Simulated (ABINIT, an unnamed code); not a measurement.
# Rb (Im-3m): phonons and their coupling to the electrons

Aim: phonons of metallic Rb (Im-3m) and how strongly they couple to the electrons.

Calculated with ABINIT 10.8.3; DFT PBE, scalar-relativistic, plane waves, PseudoDojo norm-conserving pseudopotentials.

The database entry behind the starting cell lists a temperature near 78 K, so it need not match the best structure at ambient conditions.

## (1) Set-up

It takes space group Im-3m (No. 229, cubic). Conventional cell: a = 5.605 Å, b = 5.605 Å, c = 5.605 Å, α = 90.00°, β = 90.00°, γ = 90.00°. Rb has 8 Rb at 4.85 Å nearest.

## (2) A probe with smearing

A first run with smearing and empty bands tells whether the crystal has a gap, which decides between fixed occupations and smearing later on.

Input file probe.abi:

```
# ground state
tolvrs 1.0d-08
prtden 1
prtwf 1

# basis, mesh and filling
ecut 20.0
ngkpt 4 4 4
nshiftk 1
shiftk 0.0 0.0 0.0
istwfk *1
occopt 7
tsmear 0.005
nband 10
nstep 100
diemac 9.0
prtebands 0
prtgsr 0

# cell and atoms
acell 3*1.0 Angstrom
rprim 
    -2.8025 2.8025 2.8025
    2.8025 -2.8025 2.8025
    2.8025 2.8025 -2.8025
ntypat 1
znucl 37
natom 1
typat 1
xred 
    0.0 0.0 0.0
pp_dirpath "./pseudo"
pseudos "Rb.upf"
```

On the command line:

```bash
OMP_NUM_THREADS=1 mpirun -n 8 abinit probe.abi > probe.log
```

Numbers of over 12 decimals in the logs are rounded to 6 here.

probe.abo, the main output file:

```text
[banners, grids, parts of the stress and lines that vanish by symmetry left out]
- input  file    -> probe.abi
- output file    -> probe.abo
- root for input  files -> probei
[...]
Symmetries : space group Im -3 m (#229); Bravais cI (body-center cubic)
[...]
mpw =        2556          nfft =       64000          nkpt =           8
[...]
== DATASET  1 ==================================================================
[...]
cutoff_energies: {ecut:  20.0, pawecutdg:  -1.0, }
[...]
ETOT  1  -26.996333128454    -2.700E+01 1.921E-02 1.050E+00
 ETOT  2  -27.001362798302    -5.030E-03 2.540E-04 8.708E-02
 ETOT  3  -27.001368244004    -5.446E-06 2.945E-04 4.391E-03
 ETOT  4  -27.001368605672    -3.617E-07 1.074E-04 4.486E-04
 ETOT  5  -27.001368619429    -1.376E-08 9.594E-05 6.300E-05
 ETOT  6  -27.001368622846    -3.416E-09 6.191E-05 3.672E-07
 ETOT  7  -27.001368622870    -2.412E-11 6.530E-05 1.236E-08
 ETOT  8  -27.001368622871    -8.420E-13 3.255E-05 5.945E-11
 At SCF step    8       vres2   =  5.94E-11 < tolvrs=  1.00E-08 =>converged.
[...]
sigma(1 1)=  1.60382185E-06  sigma(3 2)=  0.00000000E+00
  sigma(2 2)=  1.60382185E-06  sigma(3 1)=  0.00000000E+00
  sigma(3 3)=  1.60382185E-06  sigma(2 1)=  0.00000000E+00
[...]
convergence: {deltae: -8.420E-13, res2:  5.945E-11, residm:  3.255E-05, diffor: null, }
etotal    :  -2.70013686E+01
[...]
sigma(1 1)=  1.60382185E-06  sigma(3 2)=  0.00000000E+00
  sigma(2 2)=  1.60382185E-06  sigma(3 1)=  0.00000000E+00
  sigma(3 3)=  1.60382185E-06  sigma(2 1)=  0.00000000E+00
[...]
- sigma(1 1)=  4.71860681E-02  sigma(3 2)=  0.00000000E+00
- sigma(2 2)=  4.71860681E-02  sigma(3 1)=  0.00000000E+00
- sigma(3 3)=  4.71860681E-02  sigma(2 1)=  0.00000000E+00
[...]
fcart     -0.0000000000E+00 -0.0000000000E+00 -0.0000000000E+00
           strten      1.6038218549E-06  1.6038218549E-06  1.6038218549E-06
================================================================================

[key lines of the parts left out:]
pressure_GPa:  -4.7186E-02
```

Run time: 4.3 s. Hardware: 8 MPI ranks of Arm Neoverse N1, shared host; 33 s of CPU time.

Read from the output:

| Item | Value |
| --- | --- |
| volume per atom | 88.04 Å³ |
| pressure | -0.04719 GPa |
| gap on the k-mesh | 0 eV |

No gap opens on this mesh, so smearing is kept; the printed pressure holds the stress of the finite basis too.

## (3) Relaxation

The harmonic expansion needs vanishing forces, and a free crystal bears no stress, so cell and atoms are brought to rest. Stress is more sensitive to the basis than forces are: the last 3 Ha under the cutoff are smoothed with ecutsm, and the cutoff is raised above that of the later runs.

Input file relax.abi:

```
# relaxation
ionmov 2
optcell 2
dilatmx 1.08
ntime 40
tolmxf 1.0d-05
tolvrs 1.0d-14
prtwf 0
prtden 0
chksymtnons 0

# basis, mesh and filling
ecut 26.0
ecutsm 3.0
ngkpt 8 8 8
nshiftk 1
shiftk 0.0 0.0 0.0
istwfk *1
occopt 7
tsmear 0.01
nband 10
nstep 100
diemac 1000000.0
prtebands 0
prtgsr 0

# cell and atoms
acell 3*1.0 Angstrom
rprim 
    -2.8025 2.8025 2.8025
    2.8025 -2.8025 2.8025
    2.8025 2.8025 -2.8025
ntypat 1
znucl 37
natom 1
typat 1
xred 
    0.0 0.0 0.0
pp_dirpath "./pseudo"
pseudos "Rb.upf"
```

On the command line:

```bash
OMP_NUM_THREADS=1 mpirun -n 16 abinit relax.abi > relax.log
```

relax.abo, the main output file:

```text
[banners, grids, parts of the stress and lines that vanish by symmetry left out]
- input  file    -> relax.abi
- output file    -> relax.abo
- root for input  files -> relaxi
[...]
Symmetries : space group Im -3 m (#229); Bravais cI (body-center cubic)
[...]
mpw =        4765          nfft =      110592          nkpt =          29
[...]
== DATASET  1 ==================================================================
[...]
-    --> not optimal distribution: autoparal keyword recommended in input file <--
[...]
cutoff_energies: {ecut:  26.0, pawecutdg:  -1.0, }
[...]
ETOT  1  -26.998483809341    -2.700E+01 2.563E-02 1.434E+00
 ETOT  2  -27.004065979608    -5.582E-03 6.557E-04 1.635E-01
 ETOT  3  -27.004078440953    -1.246E-05 3.957E-04 8.597E-03
 ETOT  4  -27.004079138356    -6.974E-07 9.974E-05 1.128E-03
 ETOT  5  -27.004079167558    -2.920E-08 2.144E-04 1.171E-04
[...]
At SCF step   11       vres2   =  9.59E-16 < tolvrs=  1.00E-14 =>converged.
[...]
sigma(1 1)= -3.80531001E-06  sigma(3 2)=  0.00000000E+00
  sigma(2 2)= -3.80531001E-06  sigma(3 1)=  0.00000000E+00
  sigma(3 3)= -3.80531001E-06  sigma(2 1)=  0.00000000E+00
[...]
convergence: {deltae:  6.395E-13, res2:  9.592E-16, residm:  5.193E-05, diffor: null, }
etotal    :  -2.70040792E+01
[...]
ETOT  1  -27.004079720057    -2.700E+01 3.059E-05 3.693E-03
[...]
At SCF step    9       vres2   =  1.90E-16 < tolvrs=  1.00E-14 =>converged.
[...]
sigma(1 1)= -3.76873521E-06  sigma(3 2)=  0.00000000E+00
  sigma(2 2)= -3.76873521E-06  sigma(3 1)=  0.00000000E+00
  sigma(3 3)= -3.76873521E-06  sigma(2 1)=  0.00000000E+00
[...]
convergence: {deltae: -3.659E-13, res2:  1.900E-16, residm:  1.014E-06, diffor: null, }
etotal    :  -2.70040799E+01
[...]
ETOT  1  -27.001426283288    -2.700E+01 1.434E-04 4.358E+01
[...]
At SCF step   11       vres2   =  4.38E-16 < tolvrs=  1.00E-14 =>converged.
[...]
sigma(1 1)= -1.35032787E-07  sigma(3 2)=  0.00000000E+00
  sigma(2 2)= -1.35032787E-07  sigma(3 1)=  0.00000000E+00
  sigma(3 3)= -1.35032787E-07  sigma(2 1)=  0.00000000E+00
[...]
convergence: {deltae:  1.709E-12, res2:  4.376E-16, residm:  3.071E-08, diffor: null, }
etotal    :  -2.70041218E+01
[...]
ETOT  1  -27.004118085383    -2.700E+01 1.898E-07 6.185E-02
[...]
ETOT  8  -27.004121826437    -9.805E-13 2.161E-08 6.000E-13
 ETOT  9  -27.004121826436     1.076E-12 8.678E-08 5.315E-15
 At SCF step    9       vres2   =  5.31E-15 < tolvrs=  1.00E-14 =>converged.
[...]
sigma(1 1)= -5.24529930E-09  sigma(3 2)=  0.00000000E+00
  sigma(2 2)= -5.24529929E-09  sigma(3 1)=  0.00000000E+00
  sigma(3 3)= -5.24529930E-09  sigma(2 1)=  0.00000000E+00
[...]
convergence: {deltae:  1.076E-12, res2:  5.315E-15, residm:  8.678E-08, diffor: null, }
etotal    :  -2.70041218E+01
[...]
At Broyd/MD step   4, gradients are converged :
[...]
sigma(1 1)= -5.24529930E-09  sigma(3 2)=  0.00000000E+00
  sigma(2 2)= -5.24529929E-09  sigma(3 1)=  0.00000000E+00
  sigma(3 3)= -5.24529930E-09  sigma(2 1)=  0.00000000E+00
[...]
- sigma(1 1)= -1.54322033E-04  sigma(3 2)=  0.00000000E+00
- sigma(2 2)= -1.54322033E-04  sigma(3 1)=  0.00000000E+00
- sigma(3 3)= -1.54322033E-04  sigma(2 1)=  0.00000000E+00
[...]
fcart     -0.0000000000E+00 -0.0000000000E+00 -0.0000000000E+00
           strten     -5.2452992951E-09 -5.2452992950E-09 -5.2452992953E-09
================================================================================

[key lines of the parts left out:]
pressure_GPa:   1.5432E-04
Total energy (etotal) [Ha]= -2.70041218264360E+01
```

Wall time 29 s (16 MPI ranks); 7.1 min of CPU time.

Step by step:

| step | energy less that of the first step (eV) | largest force (eV/Å) | volume (Å³) |
| --- | --- | --- | --- |
| 1 | 0.0000 | 0.0000 | 88.04 |
| 2 | 0.0000 | 0.0000 | 88.07 |
| 3 | -0.0012 | 0.0000 | 91.34 |
| 4 | -0.0012 | 0.0000 | 91.46 |

| conventional cell, symmetrised | before | after | change |
| --- | --- | --- | --- |
| a (Å) | 5.605 | 5.677 | +1.3 % |
| b (Å) | 5.605 | 5.677 | +1.3 % |
| c (Å) | 5.605 | 5.677 | +1.3 % |
| volume (Å³/atom) | 88.04 | 91.46 | +3.9 % |

Final coordinates:

```xyz
1
Lattice="-2.8383 2.8383 2.8383 2.8383 -2.8383 2.8383 2.8383 2.8383 -2.8383" Properties=species:S:1:pos:R:3 pbc="T T T"
Rb    0.0000    0.0000    0.0000
```

Numbers from this step:

| Property | Result |
| --- | --- |
| volume per atom | 91.46 Å³ |
| pressure | 1.54e-4 GPa |

The volume changes by +3.9 % in this run and stands +3.9 % from the first cell.

## (4) Self-consistent run for the response

The response is built on these wavefunctions, so the potential is converged far more tightly than an energy would need. Smearing stays on, as the first look found no gap above 0.3 eV.

Input file gs.abi:

```
# ground state
tolvrs 1.0d-16
prtden 1
prtwf 1

# basis, mesh and filling
ecut 20.0
ngkpt 12 12 12
nshiftk 1
shiftk 0.0 0.0 0.0
istwfk *1
occopt 7
tsmear 0.01
nband 10
nstep 100
diemac 1000000.0
prtebands 0
prtgsr 0

# cell and atoms
acell 3*1.0 Angstrom
rprim 
    -2.838323223 2.838323223 2.838323223
    2.838323223 -2.838323223 2.838323223
    2.838323223 2.838323223 -2.838323223
ntypat 1
znucl 37
natom 1
typat 1
xred 
    0.0 0.0 0.0
pp_dirpath "./pseudo"
pseudos "Rb.upf"
```

On the command line:

```bash
OMP_NUM_THREADS=1 mpirun -n 16 abinit gs.abi > gs.log
```

gs.abo, the main output file:

```text
[banners, grids, parts of the stress and lines that vanish by symmetry left out]
- input  file    -> gs.abi
- output file    -> gs.abo
- root for input  files -> gsi
[...]
Symmetries : space group Im -3 m (#229); Bravais cI (body-center cubic)
[...]
mpw =        2659          nfft =       64000          nkpt =          72
[...]
== DATASET  1 ==================================================================
[...]
cutoff_energies: {ecut:  20.0, pawecutdg:  -1.0, }
[...]
ETOT  1  -26.998766746692    -2.700E+01 2.285E-02 1.100E+00
 ETOT  2  -27.003712983280    -4.946E-03 8.233E-04 8.764E-02
 ETOT  3  -27.003723298116    -1.031E-05 6.250E-04 4.301E-03
 ETOT  4  -27.003723628504    -3.304E-07 6.994E-04 6.465E-04
 ETOT  5  -27.003723648283    -1.978E-08 1.011E-03 1.125E-04
[...]
ETOT 11  -27.003723653378     2.650E-12 4.358E-06 5.975E-16
 ETOT 12  -27.003723653379    -1.091E-12 3.211E-06 5.246E-18
 At SCF step   12       vres2   =  5.25E-18 < tolvrs=  1.00E-16 =>converged.
[...]
sigma(1 1)=  7.88367873E-06  sigma(3 2)=  0.00000000E+00
  sigma(2 2)=  7.88367873E-06  sigma(3 1)=  0.00000000E+00
  sigma(3 3)=  7.88367873E-06  sigma(2 1)=  0.00000000E+00
[...]
convergence: {deltae: -1.091E-12, res2:  5.246E-18, residm:  3.211E-06, diffor: null, }
etotal    :  -2.70037237E+01
[...]
sigma(1 1)=  7.88367873E-06  sigma(3 2)=  0.00000000E+00
  sigma(2 2)=  7.88367873E-06  sigma(3 1)=  0.00000000E+00
  sigma(3 3)=  7.88367873E-06  sigma(2 1)=  0.00000000E+00
[...]
- sigma(1 1)=  2.31945836E-01  sigma(3 2)=  0.00000000E+00
- sigma(2 2)=  2.31945836E-01  sigma(3 1)=  0.00000000E+00
- sigma(3 3)=  2.31945836E-01  sigma(2 1)=  0.00000000E+00
[...]
fcart     -0.0000000000E+00 -0.0000000000E+00 -0.0000000000E+00
           strten      7.8836787301E-06  7.8836787301E-06  7.8836787301E-06
================================================================================

[key lines of the parts left out:]
pressure_GPa:  -2.3195E-01
```

Elapsed: 13 s, on 16 MPI ranks.

This step gave:

```yaml
pressure: -0.2319 GPa
```

The cell stands at -0.23 GPa: the relaxation ran with a smoothed and higher cutoff and on another k mesh.

(Part 1 of 7 ends here.)

[Host names and launcher messages were left out of these logs when they were recorded.]

[Logs are printed without paths, hosts, clocks, repeated set-up lines and the standing remarks that a program may print on its own settings, such as how far it seeks lower states.]

[Hosts, paths, dates, database ids (printed as entryN), source tags and the programs' standing remarks are cut or masked in the printed files.]
